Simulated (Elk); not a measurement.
# Electronic dielectric constant and f-sum electron count of rock-salt MgS from a coarse absorption table

## Problem

Magnesium sulfide in the rock-salt structure is a host for luminescent ions. Its refractive index governs how much of the emitted light is trapped in a grain, and away from the absorption edge that index is fixed by the electronic dielectric constant. This constant can be found from the absorption spectrum alone, provided the spectrum reaches far enough. Here it stops at 14 eV.

| quantity | symbol | value | unit | origin |
| --- | --- | --- | --- | --- |
| volume of the cell | $V$ | 35.22 | Å³ | from the cell |
| valence electrons in the cell: 1 Mg × 2 + 1 S × 6 | $N$ | 8 | – | counted from the periodic table |
| origin of the cell | $\text{cell}$ | measured (diffraction) | – | structure |
| k-point mesh of the calculation | $\mathbf{k}$ | 11×11×11 | – | setting of the run |
| Lorentzian broadening of the spectrum | $\eta$ | 0.1 | eV | setting of the run |
| width of the energy bins | $\Delta E$ | 1 | eV | chosen condition |
| upper end of the table | $E_{\max}$ | 14 | eV | chosen condition |
| wavelength | $\lambda$ | 1064 | nm | chosen condition |

Constants: $\hbar^2/2m_0$ = 3.81 eV Å²; $e^2/4\pi\varepsilon_0$ = 14.4 eV Å; $hc$ = 1239.8 eV nm.

The absorption $\varepsilon_2$ was computed with density functional theory (PBEsol, all electrons) for independent particles without local fields. Starting structures of one or more of the runs used here came from the Crystallography Open Database. The next table gives the mean of $\varepsilon_2$ in bins 1 eV wide, with its quotient and product with the energy at the bin's centre.

mean of ε₂ in each bin, with the two integrands at the bin's centre (computed: Elk 11.2.3, DFT, PBEsol, all-electron APW+lo, Dirac cores, scalar-relativistic bands, independent-particle optical response without local fields):

| E (eV) | mean ε₂ | ε₂/E (1/eV) | E·ε₂ (eV) |
| --- | --- | --- | --- |
| 2.5 | 0.0968 | 0.0387 | 0.242 |
| 3.5 | 0.371 | 0.106 | 1.30 |
| 4.5 | 2.95 | 0.656 | 13.3 |
| 5.5 | 11.9 | 2.16 | 65.5 |
| 6.5 | 11.6 | 1.78 | 75.4 |
| 7.5 | 8.50 | 1.13 | 63.8 |
| 8.5 | 6.75 | 0.794 | 57.4 |
| 9.5 | 3.06 | 0.322 | 29.1 |
| 10.5 | 2.33 | 0.222 | 24.5 |
| 11.5 | 1.46 | 0.127 | 16.8 |
| 12.5 | 0.849 | 0.0679 | 10.6 |
| 13.5 | 0.544 | 0.0403 | 7.34 |

1. Derive from causality the integral for the static electronic dielectric constant, and evaluate it with the table.
2. Use the free-electron limit at high frequency to find how many electrons have responded up to 14 eV, and at what mean energy.
3. Find the most that transitions above 14 eV can add to the dielectric constant, and make an estimate that includes them.
4. Find the refractive index at 1064 nm.

## Solution

### Causality and the static limit

The polarization cannot precede the field, so $\varepsilon(\omega)-1$ is analytic in the upper half plane. It also vanishes at high frequency, and Cauchy's theorem gives the Kramers-Kronig relation

$$\varepsilon_1(\omega)-1=\frac{2}{\pi}\,P\!\int_0^\infty\frac{\omega'\varepsilon_2(\omega')}{\omega'^2-\omega^2}\,d\omega' .$$

At $\omega=0$ the weight is $1/\omega'$. With $E=\hbar\omega'$ and the integral replaced by a sum over bins,

$$\varepsilon_{\mathrm{table}}=1+\frac{2}{\pi}\sum\frac{\varepsilon_2}{E}\,\Delta E .$$

The approximations are the finite range and the placing of each bin's absorption at its centre.

Adding the third column gives $\sum\varepsilon_2/E=7.455\ \mathrm{eV^{-1}}$. In this and the later sums, the quotients and products are formed from the printed $\varepsilon_2$ and rounded only after addition. Then

$$\varepsilon_{\mathrm{table}}=1+\frac{2}{\pi}\times7.455\ \mathrm{eV^{-1}}\times1\ \mathrm{eV}=5.746 .$$

### Counting electrons

Far above all absorption, the binding forces no longer matter and $\varepsilon_1\to1-\omega_p^2/\omega^2$. The Kramers-Kronig integral tends to $-(2/\pi\omega^2)\int\omega'\varepsilon_2\,d\omega'$ there, so

$$\int_0^\infty\omega'\varepsilon_2\,d\omega'=\frac{\pi}{2}\,\omega_p^2 .$$

Only the valence electrons are counted in $\omega_p$; the cores are taken as inert. Their density is

$$n_e=\frac{N}{V}=\frac{8}{35.22\ \text{Å}^3}=0.2271\ \text{Å}^{-3},$$

and the plasma energy follows from

$$(\hbar\omega_p)^2=8\pi n_e\,\frac{e^2}{4\pi\varepsilon_0}\,\frac{\hbar^2}{2m_0},$$

$$\hbar\omega_p=\sqrt{5.708\ \text{Å}^{-3}\times14.4\ \mathrm{eV\,Å}\times3.81\ \mathrm{eV\,Å^2}}=17.70\ \mathrm{eV}.$$

The fourth column adds up to $\sum E\varepsilon_2=365.1\ \mathrm{eV}$. The share of the sum rule reached by the table defines

$$N_{\mathrm{eff}}=N\,\frac{(2/\pi)\sum E\varepsilon_2\,\Delta E}{(\hbar\omega_p)^2}
=\frac{5.093\times365.1\times1}{17.70^2}=5.94 .$$

Since $(\hbar\omega_p)^2$ is proportional to $N$, this count does not depend on the eight electrons assumed. It lies close to the six electrons of the sulfur 3p bands, which is plausible because the sulfur 3s band lies well below them and responds mainly at higher energy. It is not a strict count of one band, however: the 3p absorption need not end at 14 eV, and the sum rule does not hold for each band separately.

The ratio of the two sums gives a mean transition energy,

$$\bar E=\sqrt{\frac{\sum E\varepsilon_2}{\sum\varepsilon_2/E}}=\sqrt{\frac{365.1}{7.455}}\ \mathrm{eV}=7.00\ \mathrm{eV}.$$

### The strength above the table

For $E\ge E_{\max}$ we have $1/E\le E/E_{\max}^2$, and $\varepsilon_2$ is nowhere negative. The missing part of the static integral is therefore largest if all the remaining strength sits at $E_{\max}$:

$$\delta\varepsilon\le\delta\varepsilon_{\max}=\frac{(\hbar\omega_p)^2(1-N_{\mathrm{eff}}/N)}{E_{\max}^2}
=\frac{17.70^2\times0.2575}{14^2}=0.412 .$$

Apart from binning errors and any absorption below the table, the dielectric constant of this model thus lies between 5.746 and 6.158. Half the bound, a guess that puts the missing strength near 20 eV, gives

$$\varepsilon_\infty^{\mathrm{est}}=5.746+\frac{0.412}{2}=5.952 .$$

The bound is only as firm as the count of eight. Transitions from the cores into filled valence states are blocked, which can raise the valence share slightly above eight. Each extra electron's worth of strength would raise the bound by about 0.2.

### Refractive index at 1064 nm

The photon energy is

$$E_0=\frac{hc}{\lambda}=\frac{1239.8\ \mathrm{eV\,nm}}{1064\ \mathrm{nm}}=1.165\ \mathrm{eV}.$$

This lies below the table, so no bin meets the pole. Dividing each $E\varepsilon_2$ by $E^2-E_0^2$ and adding the quotients gives $7.740\ \mathrm{eV^{-1}}$. The tail is kept at its static value, since its weight changes by less than one percent. With absorption neglected at this energy,

$$n(\lambda)=\sqrt{1+\frac{2}{\pi}\times7.740\times1+\frac{0.412}{2}}=2.477 .$$

### What the comparison shows

| quantity | estimate | reference | unit | estimate less reference |
| --- | --- | --- | --- | --- |
| dielectric constant, table plus half the bound, against the program's sum over transitions (independent particles, no local fields) | 5.952 | 5.870 (a) | – | +0.082 (+1.4 %) |
| dielectric constant, table plus half the bound, against the RPA with local fields | 5.952 | 5.067 (b) | – | +0.885 (+17.5 %) |
| dielectric constant from the table alone | 5.746 | 5.870 (a) | – | −0.12 (−2.1 %) |
| refractive index, against the root of the program's ε₁ at that photon energy | 2.477 | 2.458 (a) | – | +0.019 (+0.8 %) |

(a) Full calculation: Elk 11.2.3, DFT, PBEsol, all-electron APW+lo, Dirac cores, scalar-relativistic bands, independent-particle optical response without local fields.

(b) Full calculation: Elk 11.2.3, DFT, PBEsol, all-electron APW+lo, Dirac cores, scalar-relativistic bands, linear-response TDDFT, optical limit.

The independent-particle reference comes from the same calculation as the table, so it tests the binning and the tail, not the physics. It lies inside the bracket. The table alone falls short by 0.12, while half the bound adds 0.206, hence the overshoot of 0.082.

Not all of the shortfall need come from above 14 eV. The Lorentzian broadening leaves a weak absorption below 2 eV, worth a few hundredths at most if $\varepsilon_2/E$ there does not exceed its value in the first bin. The binning can contribute a few hundredths of either sign: moving the weight of a strong bin by 0.1 eV changes its term by about two percent. The upper transitions included in the reference therefore add roughly 0.1, well below the bound. The reference itself stops at the highest computed band and misses a further small positive part, so some of the overshoot may belong to it. The index repeats the same test, with the relative error halved by the square root.

The value with local fields is lower than the independent-particle one by about 0.8, which makes up most of the estimate's excess of 0.885. Local fields act in this direction: they leave the f-sum unchanged but move strength to higher energy. These two values alone do not prove that the whole difference is due to them, because they come from different response calculations.

A further doubt lies in the PBEsol levels, whose gap is too small. At fixed strength the two sums make $\varepsilon-1$ proportional to $\bar E^{-2}$, so raising the mean energy by, for example, 1 eV would lower $\varepsilon-1$ by roughly a quarter. Electron-hole attraction, also absent from the table, works the other way. No measured optical value is used here, so the agreement with the first reference does not establish the dielectric constant of a real crystal.

### A neighbouring quantity

The energy-loss function, the negative imaginary part of $1/\varepsilon$, obeys a sum rule with the same total, because $1/\varepsilon$ is also causal and tends to $1+\omega_p^2/\omega^2$. Evaluated through the plasmon region, it would test whether the roughly two electrons missing below 14 eV appear at higher energy, and whether eight is the right valence count.

Measured cost of this study's runs, whether or not they are used above (Elk, PBEsol, LAPW, MgS, 2 atoms), all on 4 threads of Arm Neoverse V2, shared host:

| run | k-mesh | local-field cutoff | runs | wall time |
| --- | --- | --- | --- | --- |
| SCF | 11×11×11 | – | 2 | 3.7 to 5.9 s each |
| independent-particle spectrum | 11×11×11 | – | 1 | 0.9 s |
| – | 11×11×11 | 2.2 1/bohr | 1 | 2.3 min |
| SCF | 6×6×6 | – | 1 | 2.4 s |

Each time is that of one step. Some steps read the files of earlier runs, which need not all be listed here.
